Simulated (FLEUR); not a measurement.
**Magnetic state of EuZnGe from several starts**

Wanted: the moments of EuZnGe and the energy of each order that was tried.

Program: FLEUR MaX-R8.1. Level of theory: PBE with U = 6 eV on Eu f; all-electron FLAPW, Dirac cores, scalar-relativistic bands. Results are calculated unless marked as measured.

## Step 1: The starting structure

The structure is hexagonal, space group P6_3/mmc (No. 194). The conventional cell has a = 4.280 Å, b = 4.280 Å, c = 8.662 Å, α = 90.00°, β = 90.00°, γ = 120.00°. Nearest to Eu lie 6 Zn at 3.29 Å and 6 Ge at 3.29 Å. Nearest to Zn lie 3 Ge at 2.47 Å and 6 Eu at 3.29 Å. Nearest to Ge lie 3 Zn at 2.47 Å and 6 Eu at 3.29 Å. Farther neighbours are not listed.

Coordinates:

```
Eu Zn Ge
1.0
     4.28011    0.00000    0.00000
    -2.14005    3.70668    0.00000
     0.00000    0.00000    8.66232
Eu Zn Ge
2 2 2
Direct
  0.00000 0.00000 0.50000
  0.00000 0.00000 0.00000
  0.66667 0.33333 0.75000
  0.33333 0.66667 0.25000
  0.66667 0.33333 0.25000
  0.33333 0.66667 0.75000
```

The cell comes from a database of computed structures and need not be the stable phase.

## Step 2: Order 1, typed as ferro ++

The parallel start is the test of whether parallel moments hold. A Hubbard U acts on the open shell, since semilocal functionals spread its electrons too much.

The file n_mmp_mat seeds the f occupations with whole cubic orbitals by Hund's first rule, so that the U acts from the first pass. inpgen writes inp.xml from crystal.txt; cutoffs, mixing, functional, smearing and local orbitals are then set in the file. The k list default-1 (kpts.xml, not shown) is a Γ-centred 10×10×6 mesh; where the ranks do not divide the number of points, some are split in two of half the weight.

inp.xml reads:

```
<?xml version="1.0" encoding="UTF-8" standalone="no"?>
<fleurInput fleurInputVersion="0.39">
   <comment>
      EuZnGe
   </comment>
   <calculationSetup>
      <cutoffs Kmax="3.6" Gmax="10.8" GmaxXC="10.8" numbands="0"/>
      <scfLoop itmax="120" minDistance="0.0001" maxIterBroyd="15" imix="Anderson" alpha="0.05" precondParam="0.0" spinf="2.0" sdNocoIR="T"/>
      <coreElectrons ctail="T" frcor="F" kcrel="0" coretail_lmax="0"/>
      <xcFunctional name="pbe" relativisticCorrections="F"/>
      <magnetism jspins="2"/>
      <soc l_soc="F" theta="0.0" phi="0.0" spav="F"/>
      <expertModes spex="0" secvar="F"/>
      <geometryOptimization l_f="F" forcealpha="1.0" forcemix="BFGS" epsdisp="0.00001" epsforce="0.00001"/>
      <ldaU l_linMix="F" mixParam="0.05" spinf="1.0"/>
   </calculationSetup>
   <cell>
      <bzIntegration valenceElectrons="86.0" mode="hist" fermiSmearingEnergy="0.00367493">
         <kPointListSelection listName="default-1"/>
         <xi:include xmlns:xi="http://www.w3.org/2001/XInclude" href="kpts.xml"> </xi:include>
      </bzIntegration>
      <xi:include xmlns:xi="http://www.w3.org/2001/XInclude" href="sym.xml"> </xi:include>
      <bulkLattice scale="1.0">
         <bravaisMatrix>
            <row-1>    8.0882323759898078     0.0000000000377945     0.0000000000000000</row-1>
            <row-2>   -4.0441161880326986     7.0046147093036844     0.0000000000000000</row-2>
            <row-3>    0.0000000000000000     0.0000000000000000    16.3694138776314482</row-3>
         </bravaisMatrix>
      </bulkLattice>
   </cell>
   <atomSpecies>
      <species name="Europium (7.000" element="Eu" atomicNumber="63">
         <mtSphere radius="2.8" gridPoints="925" logIncrement="0.014"/>
         <atomicCutoffs lmax="10" lnonsphr="8"/>
         <electronConfig flipSpins="F">
            <coreConfig>(1s1/2) (2s1/2) (2p1/2) (2p3/2) (3s1/2) (3p1/2) (3p3/2) (4s1/2) (3d3/2) (3d5/2) (4p1/2) (4p3/2) (4d3/2) (4d5/2)</coreConfig>
            <valenceConfig>(5s1/2) (5p1/2) (5p3/2) (6s1/2) (4f5/2) (4f7/2)</valenceConfig>
            <stateOccupation state="(4f5/2)" spinUp="3.0" spinDown="0.0"/>
            <stateOccupation state="(4f7/2)" spinUp="4.0" spinDown="0.0"/>
         </electronConfig>
         <energyParameters s="6" p="6" d="5" f="4"/>
         <ldaU l="3" U="6.0" J="0.0" l_amf="F"/>
         <lo type="SCLO" l="0" n="5" eDeriv="0"/>
         <lo type="SCLO" l="1" n="5" eDeriv="0"/>
      </species>
      <species name="Zinc (Zn)" element="Zn" atomicNumber="30">
         <mtSphere radius="2.28" gridPoints="753" logIncrement="0.016"/>
         <atomicCutoffs lmax="8" lnonsphr="6"/>
         <electronConfig flipSpins="F">
            <coreConfig>(1s1/2) (2s1/2) (2p1/2) (2p3/2) (3s1/2) (3p1/2) (3p3/2)</coreConfig>
            <valenceConfig>(4s1/2) (3d3/2) (3d5/2)</valenceConfig>
         </electronConfig>
         <energyParameters s="4" p="4" d="3" f="4"/>
      </species>
      <species name="Germanium (Ge)" element="Ge" atomicNumber="32">
         <mtSphere radius="2.28" gridPoints="753" logIncrement="0.016"/>
         <atomicCutoffs lmax="8" lnonsphr="6"/>
         <electronConfig flipSpins="F">
            <coreConfig>(1s1/2) (2s1/2) (2p1/2) (2p3/2) (3s1/2) (3p1/2) (3p3/2)</coreConfig>
            <valenceConfig>(4s1/2) (3d3/2) (3d5/2) (4p1/2) (4p3/2)</valenceConfig>
            <stateOccupation state="(4p1/2)" spinUp="0.333333" spinDown="0.333333"/>
            <stateOccupation state="(4p3/2)" spinUp="0.666667" spinDown="0.666667"/>
         </electronConfig>
         <energyParameters s="4" p="4" d="3" f="4"/>
      </species>
   </atomSpecies>
   <atomGroups>
      <atomGroup species="Europium (7.000">
         <relPos label="                   1">.0000000000 .0000000000 1.000/2.000</relPos>
         <relPos label="                   2">.0000000000 .0000000000 .0000000000</relPos>
         <force calculate="T" relaxXYZ="TTT"/>
      </atomGroup>
      <atomGroup species="Zinc (Zn)">
         <relPos label="                   3">-1.000/3.000 1.000/3.000 -1.000/4.000</relPos>
         <relPos label="                   4">1.000/3.000 -1.000/3.000 1.000/4.000</relPos>
         <force calculate="T" relaxXYZ="TTT"/>
      </atomGroup>
      <atomGroup species="Germanium (Ge)">
         <relPos label="                   5">-1.000/3.000 1.000/3.000 1.000/4.000</relPos>
         <relPos label="                   6">1.000/3.000 -1.000/3.000 -1.000/4.000</relPos>
         <force calculate="T" relaxXYZ="TTT"/>
      </atomGroup>
   </atomGroups>
   <output dos="F" band="F" slice="F">
      <bandDOS minEnergy="-.5*Htr" maxEnergy="0.5*Htr" sigma="0.015" storeEVData="T"/>
      <plotting iplot="0" polar="F">
         <plot TwoD="T" vec1="  1.0  0.0  0.0" vec2="  0.0  1.0  0.0" vec3="  0.0  0.0  1.0" zero="  0.0  0.0  0.0" file="plot"/>
      </plotting>
      <moessbauerParams electricFieldGradient="F" isomerShift="F" coreHyperfine="F" valenceHyperfine="F"/>
   </output>
</fleurInput>
```

crystal.txt reads:

```
EuZnGe
&input film=F cartesian=F /
4.28010824992  0.00000000002  0.00000000000
-2.14005412498  3.70668247537  0.00000000000
0.00000000000  0.00000000000  8.66232078000
1.8897261246
1.0 1.0 1.0

6
63 0.00000000000  0.00000000000  0.50000000000 : 7.000
63 0.00000000000  0.00000000000  0.00000000000 : 7.000
30 0.66666666667  0.33333333333  0.75000000000
30 0.33333333333  0.66666666667  0.25000000000
32 0.66666666667  0.33333333333  0.25000000000
32 0.33333333333  0.66666666667  0.75000000000

&kpt div1=10 div2=10 div3=6 gamma=T /
```

Command:

```sh
$ OMP_NUM_THREADS=1 inpgen -f crystal.txt > inpgen.log  # inp.xml is then edited as shown
$ OMP_NUM_THREADS=1 mpirun -n 8 fleur_MPI > fleur.log
```

The log of the run:

```text
Welcome to FLEUR        (www.flapw.de)
      MaX-Release 8.1          (www.max-centre.eu)

 ========== k-point set info ==========
 Selected k-point list: default-1
 k-point list type: mesh
 10 x 10 x 6
 Number of k points: 56

 ------------Calculation Setup---------------------------
 Number of MPI-tasks      :            8
 Number of PE/node        :            8
 Number of OMP-threads    :            1
 k-points in parallel     :            8
 pe's per k-point         :            1
 No of k-point loops      :            7
 Eigenvalue solver        :       lapack
 Number of basis functions:          799
 Approximate size of matrices (H+S) per k-point:         0.010 GB
 --------------------------------------------------------
 Iteration:     1   Distance:       8.51839236 me/bohr^3
 Iteration:     2   Distance:       7.05397488 me/bohr^3
 Iteration:     3   Distance:       3.68675195 me/bohr^3
 Iteration:     4   Distance:       2.64181974 me/bohr^3
 Iteration:     5   Distance:       1.27500802 me/bohr^3
 Iteration:     6   Distance:       0.79179846 me/bohr^3
 Iteration:     7   Distance:       0.45838921 me/bohr^3
 Iteration:     8   Distance:       0.18158258 me/bohr^3
 Iteration:     9   Distance:       0.10047332 me/bohr^3
 Iteration:    10   Distance:       0.06621170 me/bohr^3
 Iteration:    11   Distance:       0.02831494 me/bohr^3
 Iteration:    12   Distance:       0.01669380 me/bohr^3
 Iteration:    13   Distance:       0.00804744 me/bohr^3
 Iteration:    14   Distance:       0.00205275 me/bohr^3
 Iteration:    15   Distance:       0.00183625 me/bohr^3
 Iteration:    16   Distance:       0.00166784 me/bohr^3
 Iteration:    17   Distance:       0.00109549 me/bohr^3
 Iteration:    18   Distance:       0.00032041 me/bohr^3
 Iteration:    19   Distance:       0.00015328 me/bohr^3
 Iteration:    20   Distance:       0.00008052 me/bohr^3

 ********************************************************************
 Run finished successfully
 Stop message:
   all done
 ********************************************************************

--- out.xml (last complete iteration) ---
<iteration numberForCurrentRun="   20" overallNumber="   20">
         [... left out ...]
         <bandgap value="0.0163267938" units="eV"/>
         <sumValenceSingleParticleEnergies value="-17.0758361880" units="Htr"/>
         <FermiEnergy value="0.2614008696" units="Htr"/>
         <valenceDensity>
            <mtCharges spin="1">
               <mtCharge atomType="1" total="11.0554143" s="1.0482418" p="2.9347625" d="0.2049185" f="6.8661946"/>
               <mtCharge atomType="2" total="5.3896347" s="0.3062420" p="0.2352815" d="4.8435902" f="0.0036749"/>
               <mtCharge atomType="3" total="6.1366932" s="0.5417112" p="0.6095720" d="4.9810684" f="0.0033072"/>
            </mtCharges>
            <mtCharges spin="2">
               <mtCharge atomType="1" total="4.1029394" s="1.0390154" p="2.9039510" d="0.1471814" f="0.0114792"/>
               <mtCharge atomType="2" total="5.3900268" s="0.3119753" p="0.2276993" d="4.8457985" f="0.0037012"/>
               <mtCharge atomType="3" total="6.1816041" s="0.5491312" p="0.6490064" d="4.9795129" f="0.0029645"/>
            </mtCharges>
            <spinDependentCharge spin="1" total="50.0607709" interstitial="4.8972866" mtSpheres="45.1634843"/>
            <spinDependentCharge spin="2" total="35.9392291" interstitial="4.5900884" mtSpheres="31.3491407"/>
            <totalCharge value="86.0000000000"/>
         </valenceDensity>
         [... left out ...]
         <allElectronCharges>
            <spinDependentCharge spin="1" total="132.0607709" interstitial="4.9006501" mtSpheres="127.1601208"/>
            <spinDependentCharge spin="2" total="117.9392291" interstitial="4.5934570" mtSpheres="113.3457720"/>
            <totalCharge value="249.9999999379"/>
         </allElectronCharges>
         <magneticMomentsInMTSpheres units="muBohr">
            <globalMagMoment atomType="1" vec="0.00000   0.00000   6.95248"/>
            <localMagMoment atomType="1" vec="0.00000   0.00000   6.95248"/>
            <globalMagMoment atomType="2" vec="0.00000   0.00000  -0.00039"/>
            <localMagMoment atomType="2" vec="0.00000   0.00000  -0.00039"/>
            <globalMagMoment atomType="3" vec="0.00000   0.00000  -0.04491"/>
            <localMagMoment atomType="3" vec="0.00000   0.00000  -0.04491"/>
         </magneticMomentsInMTSpheres>
         <moessbauerParams unitsHFF="kG" unitsIS="e/bohr^3" unitsEFG="Htr/bohr^2">
         </moessbauerParams>
         <totalEnergy value="   -29495.4862441661" units="Htr">
            <sumOfEigenvalues value="   -17816.4745890523">
               <coreElectrons value="-17799.3987528643"/>
               <valenceElectrons value="-17.0758361880"/>
            </sumOfEigenvalues>
            <densityCoulombPotentialIntegral value="-48332.4813356342"/>
            <densityEffectivePotentialIntegral value="-49363.5122478283"/>
            <chargeDenXCDenIntegral value="-790.3914523063"/>
            <FockExchangeEnergyValence value="0.0000000000"/>
            <FockExchangeEnergyCore value="0.0000000000"/>
            <atomTypeDependentContributions atomType="1">
               <electronNucleiInteractionDifferentMTs value="26608.5034324861"/>
               <MadelungTerm value="-55.0579533896"/>
            </atomTypeDependentContributions>
            <atomTypeDependentContributions atomType="2">
               <electronNucleiInteractionDifferentMTs value="4321.1714166328"/>
               <MadelungTerm value="-22.6427102141"/>
            </atomTypeDependentContributions>
            <atomTypeDependentContributions atomType="3">
               <electronNucleiInteractionDifferentMTs value="5049.9542386580"/>
               <MadelungTerm value="-30.0470741606"/>
            </atomTypeDependentContributions>
            <dftUCorrection value="-1.4850427226"/>
            <tkbTimesEntropy value="0.0016038958"/>
            <freeEnergy value="-29495.4878480619"/>
            <extrapolationTo0K value="-29495.4870461140"/>
         </totalEnergy>
         <ldaUDensityMatrix>
            <densityMatrixFor spin="1" atomType="1" uIndex="1" l="3" U="6.00000000" J="0.00000000">
               (+0.98134,+0.00000) (+0.00000,+0.00000) (+0.00000,+0.00000) (+0.00000,+0.00123) (+0.00000,+0.00000) (+0.00000,+0.00000) (-0.00277,+0.00000)
               (+0.00000,+0.00000) (+0.97869,+0.00000) (+0.00000,+0.00000) (+0.00000,+0.00000) (+0.00000,-0.00154) (+0.00000,+0.00000) (+0.00000,+0.00000)
               (+0.00000,+0.00000) (+0.00000,+0.00000) (+0.98219,+0.00000) (+0.00000,+0.00000) (+0.00000,+0.00000) (+0.00000,+0.00154) (+0.00000,+0.00000)
               (+0.00000,-0.00123) (+0.00000,+0.00000) (+0.00000,+0.00000) (+0.98174,+0.00000) (+0.00000,+0.00000) (+0.00000,+0.00000) (+0.00000,-0.00123)
               (+0.00000,+0.00000) (+0.00000,+0.00154) (+0.00000,+0.00000) (+0.00000,+0.00000) (+0.98219,+0.00000) (+0.00000,+0.00000) (+0.00000,+0.00000)
               (+0.00000,+0.00000) (+0.00000,+0.00000) (+0.00000,-0.00154) (+0.00000,+0.00000) (+0.00000,+0.00000) (+0.97869,+0.00000) (+0.00000,+0.00000)
               (-0.00277,+0.00000) (+0.00000,+0.00000) (+0.00000,+0.00000) (+0.00000,+0.00123) (+0.00000,+0.00000) (+0.00000,+0.00000) (+0.98134,+0.00000)
            </densityMatrixFor>
            <densityMatrixFor spin="2" atomType="1" uIndex="1" l="3" U="6.00000000" J="0.00000000">
               (+0.00085,+0.00000) (+0.00000,+0.00000) (+0.00000,+0.00000) (+0.00000,+0.00037) (+0.00000,+0.00000) (+0.00000,+0.00000) (+0.00002,+0.00000)
               (+0.00000,+0.00000) (+0.00246,+0.00000) (+0.00000,+0.00000) (+0.00000,+0.00000) (+0.00000,+0.00007) (+0.00000,+0.00000) (+0.00000,+0.00000)
               (+0.00000,+0.00000) (+0.00000,+0.00000) (+0.00170,+0.00000) (+0.00000,+0.00000) (+0.00000,+0.00000) (+0.00000,-0.00007) (+0.00000,+0.00000)
               (+0.00000,-0.00037) (+0.00000,+0.00000) (+0.00000,+0.00000) (+0.00145,+0.00000) (+0.00000,+0.00000) (+0.00000,+0.00000) (+0.00000,-0.00037)
               (+0.00000,+0.00000) (+0.00000,-0.00007) (+0.00000,+0.00000) (+0.00000,+0.00000) (+0.00170,+0.00000) (+0.00000,+0.00000) (+0.00000,+0.00000)
               (+0.00000,+0.00000) (+0.00000,+0.00000) (+0.00000,+0.00007) (+0.00000,+0.00000) (+0.00000,+0.00000) (+0.00246,+0.00000) (+0.00000,+0.00000)
               (+0.00002,+0.00000) (+0.00000,+0.00000) (+0.00000,+0.00000) (+0.00000,+0.00037) (+0.00000,+0.00000) (+0.00000,+0.00000) (+0.00085,+0.00000)
            </densityMatrixFor>
         </ldaUDensityMatrix>
         <ldaUDensityMatrixConvergence>
            <distance spin="1" distance="0.000001"/>
            <distance spin="2" distance="0.000000"/>
         </ldaUDensityMatrixConvergence>
         <densityConvergence units="me/bohr^3">
            <chargeDensity spin="1" distance="0.0000650279"/>
            <chargeDensity spin="2" distance="0.0000457343"/>
            <overallChargeDensity distance="0.0000805189"/>
            <spinDensity distance="0.0000784680"/>
         </densityConvergence>
      </iteration>
```

The job ended after 78 s (8 MPI ranks of Arm Neoverse V2, shared host; peak memory 0.7 GiB).

Spin moment in the muffin-tin sphere by atom:

```csv
atom,spin moment in the muffin-tin sphere (μB)
Eu1,6.95
Eu2,6.95
Zn3,0.00
Zn4,0.00
Ge5,-0.04
Ge6,-0.04
```

Numbers from this step:

```
free energy                                                       : -802613.1123 eV
program's band gap on this mesh (in a metal only a level spacing) : 0.01633 eV
magnetization                                                     : 14.12 μB
final state                                                       : ferromagnetic
```

After 20 cycles the largest moment stands at 6.95 μB.

(Part 1 of 3 ends here.)

[Logs and program files are shortened in this print: banners, set-up blocks, solver, clock and traceback lines can be left out without a mark of their own.]

[Logs are printed without paths, hosts, clocks, repeated set-up lines and the standing remarks that a program may print on its own settings, such as how far it seeks lower states.]

[Hosts, paths, dates, database ids (printed as entryN), source tags and the programs' standing remarks are cut or masked in the printed files.]

[Where a cell is said to come from a database of computed structures, the database is the Materials Project.]
